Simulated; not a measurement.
**The substitutional impurity In_Ga in GaN (F-43m) at charge +1**

How does the lattice of GaN (F-43m) respond to In_Ga at charge +1, and which states lie at the filling edge? The model is a cell of 54 host atoms with 1 Ga taken out and 1 In put in.

Calculated with an electronic-structure code; plane-wave PAW DFT, r2SCAN; relaxation and single points of a defect supercell at fixed charge in a uniform background.

### 1. Set-up

The cell holds 54 atoms: 26 Ga, 27 N and 1 In. Cell: a = 9.542 Å, b = 9.542 Å, c = 9.542 Å, α = 60.0°, β = 60.0°, γ = 60.0°. It derives from GaN (space group F-43m). Nearest the centre at fractional (0.333, 0.667, 0.667): In35 at 0.00 Å, N30 at 1.95 Å, N18 at 1.95 Å, N34 at 1.95 Å, N36 at 1.95 Å, Ga33 at 3.18 Å, Ga17 at 3.18 Å, Ga29 at 3.18 Å. The cell carries charge +1.

As a file:

```xyz
54
Lattice="0.0000 6.7473 6.7473 6.7473 0.0000 6.7473 6.7473 6.7473 0.0000" Properties=species:S:1:pos:R:3 pbc="T T T"
Ga    0.0000    0.0000    0.0000
N     1.1245    1.1245    1.1245
Ga    2.2491    2.2491    0.0000
N     3.3736    3.3736    1.1245
Ga    4.4982    4.4982    0.0000
N     5.6227    5.6227    1.1245
Ga    2.2491    0.0000    2.2491
N     3.3736    1.1245    3.3736
Ga    4.4982    2.2491    2.2491
N     5.6227    3.3736    3.3736
Ga    6.7473    4.4982    2.2491
N     7.8718    5.6227    3.3736
Ga    4.4982    0.0000    4.4982
N     5.6227    1.1245    5.6227
Ga    6.7473    2.2491    4.4982
N     7.8718    3.3736    5.6227
Ga    8.9964    4.4982    4.4982
N    10.1209    5.6227    5.6227
Ga    0.0000    2.2491    2.2491
N     1.1245    3.3736    3.3736
Ga    2.2491    4.4982    2.2491
N     3.3736    5.6227    3.3736
Ga    4.4982    6.7473    2.2491
N     5.6227    7.8718    3.3736
Ga    2.2491    2.2491    4.4982
N     3.3736    3.3736    5.6227
Ga    4.4982    4.4982    4.4982
N     5.6227    5.6227    5.6227
Ga    6.7473    6.7473    4.4982
N     7.8718    7.8718    5.6227
Ga    4.4982    2.2491    6.7473
N     5.6227    3.3736    7.8718
Ga    6.7473    4.4982    6.7473
N     7.8718    5.6227    7.8718
In    8.9964    6.7473    6.7473
N    10.1209    7.8718    7.8718
Ga    0.0000    4.4982    4.4982
N     1.1245    5.6227    5.6227
Ga    2.2491    6.7473    4.4982
N     3.3736    7.8718    5.6227
Ga    4.4982    8.9964    4.4982
N     5.6227   10.1209    5.6227
Ga    2.2491    4.4982    6.7473
N     3.3736    5.6227    7.8718
Ga    4.4982    6.7473    6.7473
N     5.6227    7.8718    7.8718
Ga    6.7473    8.9964    6.7473
N     7.8718   10.1209    7.8718
Ga    4.4982    4.4982    8.9964
N     5.6227    5.6227   10.1209
Ga    6.7473    6.7473    8.9964
N     7.8718    7.8718   10.1209
Ga    8.9964    8.9964    8.9964
N    10.1209   10.1209   10.1209
```

Known beforehand: the electronic dielectric constant, 6.00, and the static one, 10.56, computed on the host (DFPT, PBEsol, on the r2SCAN cell), and a cell off the functional's own equilibrium shifts the ionic part.

The cell's shortest repeat is 9.5 Å.

Spin is on, and the cell's moment is fixed at 1 μB.

### 2. Relaxation, r2SCAN

Each atom starts 0.05 Å or so off its site in a random direction: a symmetric start keeps its symmetry, and would miss off-centre moves and Jahn–Teller distortions. Forces are taken on a 2×2×2 shifted mesh. The cell holds 1 electron fewer than the neutral one, with a uniform background that keeps it neutral on the whole. The electron count is odd, so at least one spin is unpaired; this run locks the moment at 1 μB.

File qp1_M1.relax/input.yaml:

```yaml
crystal:
  lattice:
    - [0.0, 6.74729083, 6.74729083]
    - [6.74729083, 0.0, 6.74729083]
    - [6.74729083, 6.74729083, 0.0]
  atoms:
    - { symbol: Ga, position: [0.0, 0.0, 0.0] }
    - { symbol: "N", position: [0.08333333, 0.08333333, 0.08333333] }
    - { symbol: Ga, position: [0.0, 0.0, 0.33333333] }
    - { symbol: "N", position: [0.08333333, 0.08333333, 0.41666667] }
    - { symbol: Ga, position: [0.0, 0.0, 0.66666667] }
    - { symbol: "N", position: [0.08333333, 0.08333333, 0.75] }
    - { symbol: Ga, position: [0.0, 0.33333333, 0.0] }
    - { symbol: "N", position: [0.08333333, 0.41666667, 0.08333333] }
    - { symbol: Ga, position: [0.0, 0.33333333, 0.33333333] }
    - { symbol: "N", position: [0.08333333, 0.41666667, 0.41666667] }
    - { symbol: Ga, position: [0.0, 0.33333333, 0.66666667] }
    - { symbol: "N", position: [0.08333333, 0.41666667, 0.75] }
    - { symbol: Ga, position: [0.0, 0.66666667, 0.0] }
    - { symbol: "N", position: [0.08333333, 0.75, 0.08333333] }
    - { symbol: Ga, position: [0.0, 0.66666667, 0.33333333] }
    - { symbol: "N", position: [0.08333333, 0.75, 0.41666667] }
    - { symbol: Ga, position: [0.0, 0.66666667, 0.66666667] }
    - { symbol: "N", position: [0.08333333, 0.75, 0.75] }
    - { symbol: Ga, position: [0.33333333, 0.0, 0.0] }
    - { symbol: "N", position: [0.41666667, 0.08333333, 0.08333333] }
    - { symbol: Ga, position: [0.33333333, 0.0, 0.33333333] }
    - { symbol: "N", position: [0.41666667, 0.08333333, 0.41666667] }
    - { symbol: Ga, position: [0.33333333, 0.0, 0.66666667] }
    - { symbol: "N", position: [0.41666667, 0.08333333, 0.75] }
    - { symbol: Ga, position: [0.33333333, 0.33333333, 0.0] }
    - { symbol: "N", position: [0.41666667, 0.41666667, 0.08333333] }
    - { symbol: Ga, position: [0.33333333, 0.33333333, 0.33333333] }
    - { symbol: "N", position: [0.41666667, 0.41666667, 0.41666667] }
    - { symbol: Ga, position: [0.33333333, 0.33333333, 0.66666667] }
    - { symbol: "N", position: [0.41666667, 0.41666667, 0.75] }
    - { symbol: Ga, position: [0.33333333, 0.66666667, 0.0] }
    - { symbol: "N", position: [0.41666667, 0.75, 0.08333333] }
    - { symbol: Ga, position: [0.33333333, 0.66666667, 0.33333333] }
    - { symbol: "N", position: [0.41666667, 0.75, 0.41666667] }
    - { symbol: In, position: [0.33333333, 0.66666667, 0.66666667] }
    - { symbol: "N", position: [0.41666667, 0.75, 0.75] }
    - { symbol: Ga, position: [0.66666667, 0.0, 0.0] }
    - { symbol: "N", position: [0.75, 0.08333333, 0.08333333] }
    - { symbol: Ga, position: [0.66666667, 0.0, 0.33333333] }
    - { symbol: "N", position: [0.75, 0.08333333, 0.41666667] }
    - { symbol: Ga, position: [0.66666667, 0.0, 0.66666667] }
    - { symbol: "N", position: [0.75, 0.08333333, 0.75] }
    - { symbol: Ga, position: [0.66666667, 0.33333333, 0.0] }
    - { symbol: "N", position: [0.75, 0.41666667, 0.08333333] }
    - { symbol: Ga, position: [0.66666667, 0.33333333, 0.33333333] }
    - { symbol: "N", position: [0.75, 0.41666667, 0.41666667] }
    - { symbol: Ga, position: [0.66666667, 0.33333333, 0.66666667] }
    - { symbol: "N", position: [0.75, 0.41666667, 0.75] }
    - { symbol: Ga, position: [0.66666667, 0.66666667, 0.0] }
    - { symbol: "N", position: [0.75, 0.75, 0.08333333] }
    - { symbol: Ga, position: [0.66666667, 0.66666667, 0.33333333] }
    - { symbol: "N", position: [0.75, 0.75, 0.41666667] }
    - { symbol: Ga, position: [0.66666667, 0.66666667, 0.66666667] }
    - { symbol: "N", position: [0.75, 0.75, 0.75] }
  host:
    repeats: [3, 3, 3]
    atoms:
      - { symbol: Ga, position: [0.0, 0.0, 0.0] }
      - { symbol: "N", position: [0.25, 0.25, 0.25] }
total_charge: 1
basis:
  ecutwfc: 500
  xc_grid: 2
hamiltonian:
  xc: r2scan
  pseudopotentials: { kind: paw, paw: { folder: soft_1 } }
kpoints:
  mp_grid: { grid: [2, 2, 2], shift: [0.5, 0.5, 0.5] }
magnetization:
  spin_polarized: true
  initial_magnetization: 1
  spin_locking: { lock_magnetization: hard }
scf:
  occupations: { method: fixed }
  max_iter: 100
output:
  forces: true
  charged_corrections:
    epsilon: 6.0
    static_epsilon: 10.56
    defect_position: [0.333333, 0.666667, 0.666667]
relax:
  f_tol: 0.02
  max_steps: 80
  random_displacement: { amplitude: 0.05, seed: 855 }
checkpoint:
  write: "../qp1_M1.relax.run"
  compress: false
  write_wavefunctions: true
  write_every: 100000
```

Launch:

```sh
dft run input.yaml --threads 4 --pin off --max-ram 7536MiB --backend cpu --events-out ev --progress --plain --runs-dir out
```

Numbers of over 12 decimals in the logs are rounded to 6 here.

Output:

```text
[... repeated set-up lines and file paths are left out, and long positions are rounded to six places ...]
Warning: This run holds its total moment fixed (magnetization.spin_locking.lock_magnetization: hard) and mixes its density by anderson or broyden (scf.mixing.algorithm, typed or taken by auto). [...]
Engine: dft, aarch64-unknown-linux-gnu
Pseudopotentials: kind: paw
Pseudopotential: Ga, paw, valence charge 13, recommended cutoff 500 eV (meta_gga), soft_1/Ga.paw
Pseudopotential: N, paw, valence charge 5, recommended cutoff 500 eV (meta_gga), soft_1/N.paw
Pseudopotential: In, paw, valence charge 13, recommended cutoff 500 eV (meta_gga), soft_1/In.paw
Functional definition: r2SCAN
  parameter k0 = 0.174
  parameter k1 = 0.065
  parameter a1 = 4.9479
  exchange = r2scan_x(k0 = k0, k1 = k1, a1 = a1)
  correlation = r2scan_c
Crystal: 54 atoms, lattice volume = 614.353 Å³
Basis set: ecut = 500 eV, 15593 PW (Γ), exchange–correlation on 144×144×144 points (8 copies of the dense FFT grid, shifted against one another)
Bands: 297, of which v1, the nominal top of the filled ones, is band 243 counted from 1 (242 counted from 0)
Symmetry: 1 space group operations
k-points: 4 of 8 (time reversal used)
Non-local potential: Ga, projectors of the file, l = 0: 2, l = 1: 2, l = 2: 3, l = 3: 1
Non-local potential: N, projectors of the file, l = 0: 2, l = 1: 2, l = 2: 1
Non-local potential: In, projectors of the file, l = 0: 2, l = 1: 2, l = 2: 2, l = 3: 1
PAW form: soft (Blöchl's): semilocal exchange-correlation on the pseudo side does not see the compensation charge
PAW frozen core: Ga, regenerated for the run's functional (the file was generated under x = pbe(κ = 0.804, μ = 0.219515), c = pbe(β = 0.066725))
PAW frozen core: N, regenerated for the run's functional (the file was generated under x = pbe(κ = 0.804, μ = 0.219515), c = pbe(β = 0.066725))
PAW frozen core: In, regenerated for the run's functional (the file was generated under x = pbe(κ = 0.804, μ = 0.219515), c = pbe(β = 0.066725))
PAW one-centre angular grid: Ga, 590 points (default); XC on 160 Gauss nodes
PAW one-centre angular grid: N, 302 points (default); XC on 160 Gauss nodes
PAW one-centre angular grid: In, 590 points (default); XC on 160 Gauss nodes
Initial density: superposition of atomic densities (chi_scale 0.1, normalization cell, long waves kept (reshape's long-wave potential 0.05 eV rms))
Starting moments: Σ|m| = 1 μB on 54 of 54 sites
Initial wavefunctions: pseudopotential atomic-orbital guess
Functional: x = r2scan, c = r2scan; τ floored in thin density (d = 2e-4 eV/Å³)
SCF iter   1: F=—  HF=-114603.926834 eV  |F-HF|=—  |Δ(HF+E_count)|=         —  Δρ=6.05e-2 (↑6.00e-2 ↓6.05e-2)  dr2=6.92e1  dr2_τ=1.93e0  dr2_m=2.74e-2  M=1.000 μB ∫|m|=1.030 μB  β_m=1.20  ethr=3.10e-3  ⟨swp⟩=4.2  Hψ=6459  notcnv=0  defer=401
preconditioner: auto → Resta (q_TF=auto, 2.623 Å⁻¹)  ε∞=4.4  [insulator: Δε(μ)=0.063 eV  Ē_g=17.996 eV  n_scr=168 (ndim 8)  ℏωp=33.0 eV  f_vac=0.000  ε∞_Penn≈4.4]
spin=Collinear: Resta preconditioning applied to the charge; magnetization (m = ρ↑ − ρ↓) channel mixes plain (no charge-response kernel on spin).
SCF iter   2: F=—  HF=-114591.707418 eV  |F-HF|=—  |Δ(HF+E_count)|=    1.22e1  Δρ=3.85e-2 (↑3.85e-2 ↓3.79e-2)  dr2=2.49e1  dr2_τ=9.82e-2  dr2_m=1.78e-3  M=1.000 μB ∫|m|=1.214 μB  β_m=1.20  ethr=3.10e-3  ⟨swp⟩=2.0  Hψ=4544  notcnv=0  defer=405  κ⁻¹=1.0e0(r=1)
SCF iter   3: F=—  HF=-114589.285189 eV  |F-HF|=—  |Δ(HF+E_count)|=    2.42e0  Δρ=1.72e-2 (↑1.66e-2 ↓1.72e-2)  dr2=3.89e0  dr2_τ=2.26e-2  dr2_m=1.43e-3  M=1.000 μB ∫|m|=1.282 μB  β_m=1.20  ethr=3.10e-3  ⟨swp⟩=2.0  Hψ=3928  notcnv=0  defer=405  κ⁻¹=7.5e-2(r=2)
SCF iter   4: F=—  HF=-114589.131066 eV  |F-HF|=—  |Δ(HF+E_count)|=   1.54e-1  Δρ=9.27e-3 (↑9.27e-3 ↓9.07e-3)  dr2=1.19e0  dr2_τ=1.14e-2  dr2_m=3.78e-4  M=1.000 μB ∫|m|=1.246 μB  β_m=1.20  ethr=8.02e-4  ⟨swp⟩=2.0  Hψ=2609  notcnv=0  defer=419  κ⁻¹=1.0e-2(r=3)
SCF iter   5: F=—  HF=-114589.053181 eV  |F-HF|=—  |Δ(HF+E_count)|=   7.79e-2  Δρ=2.61e-3 (↑2.61e-3 ↓2.31e-3)  dr2=7.11e-2  dr2_τ=5.47e-4  dr2_m=4.07e-4  M=1.000 μB ∫|m|=1.230 μB  β_m=1.20  ethr=2.45e-4  ⟨swp⟩=3.0  Hψ=3928  notcnv=0  defer=419  κ⁻¹=3.3e-4(r=4)
SCF iter   6: F=—  HF=-114589.091900 eV  |F-HF|=—  |Δ(HF+E_count)|=   3.87e-2  Δρ=1.84e-3 (↑1.51e-3 ↓1.84e-3)  dr2=3.00e-2  dr2_τ=1.63e-4  dr2_m=2.76e-4  M=1.000 μB ∫|m|=1.248 μB  β_m=1.20  ethr=1.47e-5  ⟨swp⟩=3.0  Hψ=3922  notcnv=0  defer=420  κ⁻¹=2.3e-4(r=5)
SCF iter   7: F=—  HF=-114589.108816 eV  |F-HF|=—  |Δ(HF+E_count)|=   1.69e-2  Δρ=9.20e-4 (↑9.20e-4 ↓8.34e-4)  dr2=9.08e-3  dr2_τ=5.60e-5  dr2_m=2.91e-5  M=1.000 μB ∫|m|=1.251 μB  β_m=1.20  ethr=6.18e-6  ⟨swp⟩=3.0  Hψ=3892  notcnv=0  defer=420  κ⁻¹=1.1e-4(r=6)
SCF iter   8: F=—  HF=-114589.111361 eV  |F-HF|=—  |Δ(HF+E_count)|=   2.54e-3  Δρ=1.87e-4 (↑1.53e-4 ↓1.87e-4)  dr2=3.51e-4  dr2_τ=9.19e-6  dr2_m=2.28e-5  M=1.000 μB ∫|m|=1.244 μB  β_m=1.20  ethr=1.87e-6  ⟨swp⟩=2.5  Hψ=4239  notcnv=0  defer=420  κ⁻¹=1.1e-5(r=7)
SCF iter   9: F=—  HF=-114589.111548 eV  |F-HF|=—  |Δ(HF+E_count)|=   1.87e-4  Δρ=1.19e-4 (↑1.15e-4 ↓1.19e-4)  dr2=1.08e-4  dr2_τ=1.55e-6  dr2_m=3.52e-7  M=1.000 μB ∫|m|=1.247 μB  β_m=1.20  ethr=7.23e-8  ⟨swp⟩=2.0  Hψ=3730  notcnv=0  defer=420  κ⁻¹=2.0e-6(r=8)
[...]
relax step   6: F+E_penalty+E_count = -114591.57221168 eV  Δ(F+E_penalty+E_count) = -6.650e-5 eV  max|allowed force component| = 4.114e-3 eV/Å  Δτ_max = 0.0009 Å  (7 SCF iters, accepted)
[...]
relax step   7: F+E_penalty+E_count = -114591.57221541 eV  Δ(F+E_penalty+E_count) = -3.737e-6 eV  max|allowed force component| = 7.916e-4 eV/Å  Δτ_max = 0.0002 Å  (4 SCF iters, accepted)
NSCF: frozen V_eff on 4 k-points
the band table was solved once a step of the walk had ended and its energy, with any forces and stress, was formed, with the checks that follow a solve (9332 applications of the Hamiltonian). They found nothing against the state; [...]
iter 1 solved again at ethr=7.51e-12 eV; its pass at ethr=3.10e-3 eV (dr2=3.64e-8 eV) is discarded
SCF iter   1: F=—  HF=-114591.572215 eV  |F-HF|=—  |Δ(HF+E_count)|=         —  Δρ=1.35e-6 (↑1.35e-6 ↓1.34e-6)  dr2=3.64e-8  dr2_τ=2.32e-10  dr2_m=5.13e-11  M=1.000 μB ∫|m|=1.246 μB  β_m=1.20  ethr=7.51e-12  ⟨swp⟩=1.0  Hψ=6608  notcnv=0
SCF iter   2: F=-114591.572215 eV  HF=-114591.572215 eV  |F-HF|=5.88e-9  |Δ(HF+E_count)|=   7.99e-9  Δρ=1.01e-6 (↑9.89e-7 ↓1.01e-6)  dr2=2.03e-8  dr2_τ=8.93e-11  dr2_m=1.21e-11  M=1.000 μB ∫|m|=1.246 μB  ethr=7.51e-12  ⟨swp⟩=2.0  Hψ=4348  notcnv=0
SCF 8 converged in 2 iterations: F = -114591.572215 eV  dr2 = 2.03e-8
NSCF: frozen V_eff on 4 k-points
the band table was solved once a step of the walk had ended and its energy, with any forces and stress, was formed, with the checks that follow a solve (7155 applications of the Hamiltonian). They found nothing against the state; [...]
SCF converged after 2 iterations
Stability not checked: this state was not tested for a lower state beside it, because the mixer in use, unlike msr1, does not test its closes by its own steps (another_mixer; see scf.mixing.algorithm and scf.lower_state_search)
Magnetization: 1.0000 μB (243.0000 up, 242.0000 down)
Absolute magnetization: 1.2474 μB (∫|ρ↑−ρ↓|, with the PAW one-centre terms)
Spin contamination: 0.0013 ħ² per cell (⟨S²⟩ above its minimum at these occupations)
Per-site moments (μB) at R_I (Å): [(0.000787557, 0.802331), (0.026606, 0.802331), (0.000783908, 0.802716), [... 51 left out ...]
Free energy (F): -114591.572215 eV
Harris-Foulkes:  -114591.572215 eV  (|F-HF|=5.88e-9)
Internal energy: -114591.572215 eV  (E = F + TS)
E sigma→0 (E₀):  -114591.572215 eV
Fermi energy:    9.587331 (↑ 9.502913, ↓ 9.587331) eV
--- Per-component energies (eV) ---
  E_band       = -332.628377
  E_kinetic    = 6594.884161
  E_local      = -37735.733779  (includes V_loc(G=0)·N_el)
  E_nonlocal   = -1015.334828
  E_hartree    = 23743.042183
  E_xc         = -3194.524967
  E_vxc        = -3806.744200  (∫ρ·V_xc dr)
  E_paw        = -60043.197855  (= ΣΔE_a)
  E_vpaw       = -12064.834705  (= ΣTr[D̂ρ^β])
  E_aug_tail   = 0.000368  (compensation charges beyond the density's cutoff)
  E_vtau       = 209.050776  (kinetic-family band-sum trace: ∫τ·v_τ [+ j·A + Jᵃ·Aᵃ] dr)
  E_ewald      = -42923.895100
  E_core_change = -16.812399  (= ΣΔE_core)
  E_smearing   = -0.000000  (= −TS)
  E_closure    = -0.000000  (closes the sum)
  E_deformation_potential = 18.272438  (in the stress; not in F)
  Σ components = -114591.572215   (vs F -114591.572215, Δ=0.00e0)
--- Forces (eV/Å), atoms counted from 1 ---
  atom   1  Ga    -0.00021423     0.00038490    -0.00000134
  atom   2  N      0.00029760    -0.00035441     0.00006484
  [... 14 atoms left out ...]
  atom  17  Ga    -0.00007837     0.00016519     0.00016040
  atom  18  N      0.00019619    -0.00069733    -0.00069339
  [... 6 atoms left out ...]
  atom  25  Ga    -0.00023195     0.00022995    -0.00016090
  [... 3 atoms left out ...]
  atom  29  Ga    -0.00010148    -0.00026791     0.00010316
  atom  30  N     -0.00011944     0.00012285    -0.00021523
  [... 2 atoms left out ...]
  atom  33  Ga     0.00011639     0.00025877    -0.00014634
  atom  34  N     -0.00019545    -0.00042526     0.00017873
  atom  35  In    -0.00008490     0.00083765     0.00057563
  atom  36  N     -0.00009024    -0.00002261    -0.00012670
  [... 10 atoms left out ...]
  atom  47  Ga    -0.00031578     0.00031170     0.00017494
  [... 7 atoms left out ...]
  max |Σ_I F_I| component: 4.89e-3 eV/Å
--- Charged-cell corrections in eV (Makov–Payne, q = +1.000 e, ε = 10.560) ---
  F (periodic)     = -114591.572215  (uncorrected; the corrections below are reported, never added to it)
  E_corr1          = +0.231646  (monopole, q²α_M/2εL)
  F Makov-Payne    = -114591.340569  (F + E_corr1; no measured alignment; for a localised charge, not one spread in a band: unchecked)
  no potential alignment in this run, which stands beside a crystal: run the host's input off dft write-host-input, and read the two finished runs by dft place-levels (neither reads a slab, a wire or a sheet, whose cell leaves a vacuum)
--- Band table (eV; the first three rows and the last of 8) ---
  k-point 0 ↑: bands = ["-7.1505", "-6.6849", "-6.5262", "-6.5219", [... 289 left out ...] "18.8758", "19.1303", "19.2842", "20.2429"]
  k-point 1 ↑: bands = ["-6.9672", "-6.8087", "-6.6578", "-6.5841", [... 289 left out ...] "18.6499", "18.8741", "19.3603", "19.5768"]
  [... further k-points left out ...]
--- Relaxed structure (7 steps of the walk, 7 accepted, 0 SCFs on fresh bases) ---
  F+E_penalty+E_count = -114591.57221541 eV   max|allowed force component| = 7.916e-4 eV/Å
  atoms:
    - { symbol: Ga, position: [-0.000152, 0.000622, -0.000285] }
    - { symbol: N, position: [0.083156, 0.083806, 0.082874] }
    [... 14 atoms left out ...]
    - { symbol: Ga, position: [-0.003293, 0.667192, 0.666309] }
    - { symbol: N, position: [0.063478, 0.756947, 0.755973] }
    [... 6 atoms left out ...]
    - { symbol: Ga, position: [0.333196, 0.330980, 0.002755] }
    [... 3 atoms left out ...]
    - { symbol: Ga, position: [0.333228, 0.330797, 0.666307] }
    - { symbol: N, position: [0.422526, 0.398086, 0.755902] }
    [... 2 atoms left out ...]
    - { symbol: Ga, position: [0.333228, 0.667190, 0.329879] }
    - { symbol: N, position: [0.422546, 0.756895, 0.397043] }
    - { symbol: In, position: [0.333122, 0.667281, 0.666341] }
    - { symbol: N, position: [0.422424, 0.756709, 0.755745] }
    [... 10 atoms left out ...]
    - { symbol: Ga, position: [0.669608, 0.331139, 0.666217] }
    [... 7 atoms left out ...]
```

It took 16 min on 4 threads of Arm Neoverse V1, shared host; peak memory 6.1 GiB; 62 min of CPU time.

Step by step:

```
step  energy less that of the first step (eV)  largest force component (eV/Å)
   1                                   0.0000                          3.5743
   2                                  -2.0345                          1.2072
   3                                  -2.4589                          0.0452
   4                                  -2.4589                          0.0456
   5                                  -2.4600                          0.0134
   6                                  -2.4601                          0.0041
   7                                  -2.4601                          0.0008
```

The atoms that moved most (Å, from the sites as typed, ahead of the random displacement, the mean shift of all atoms taken out):

```
atom      dx      dy      dz  length
 N18   0.086  -0.089  -0.089   0.153
 N34  -0.087  -0.088   0.084   0.150
 N30  -0.087   0.084  -0.088   0.149
 N36   0.083   0.082   0.082   0.143
Ga53   0.001   0.021   0.021   0.030
Ga23   0.020   0.002   0.021   0.030
Ga31   0.020   0.021   0.002   0.030
Ga17   0.000  -0.020  -0.021   0.029
```

The largest force component ends at 0.0008 eV/Å, within the tolerance of 0.02 eV/Å. The energy fell by 2.46 eV, counted from the randomly displaced start.

Neighbours of In35 at the end:

```
atom  distance (Å)
 N36         2.089
 N30         2.097
 N34         2.098
 N18         2.101
Ga13         3.209
Ga51         3.209
 Ga5         3.209
Ga23         3.209
Ga31         3.209
Ga47         3.209
Ga53         3.209
Ga21         3.209
Ga25         3.210
Ga29         3.210
Ga33         3.210
Ga17         3.211
```

(Continued in part 2 of 2.)

[Logs are printed without paths, hosts, clocks, repeated set-up lines and the standing remarks that a program may print on its own settings, such as how far it seeks lower states.]

[Hosts, paths, dates, database ids (printed as entryN), source tags and the programs' standing remarks are cut or masked in the printed files.]

[A defect's name tells the site on which it was built; relaxed atoms can leave that site.]

[For some hosts the program warned that the k-mesh of the response run may be too coarse for force constants and the static dielectric constant; such warnings are not shown here.]
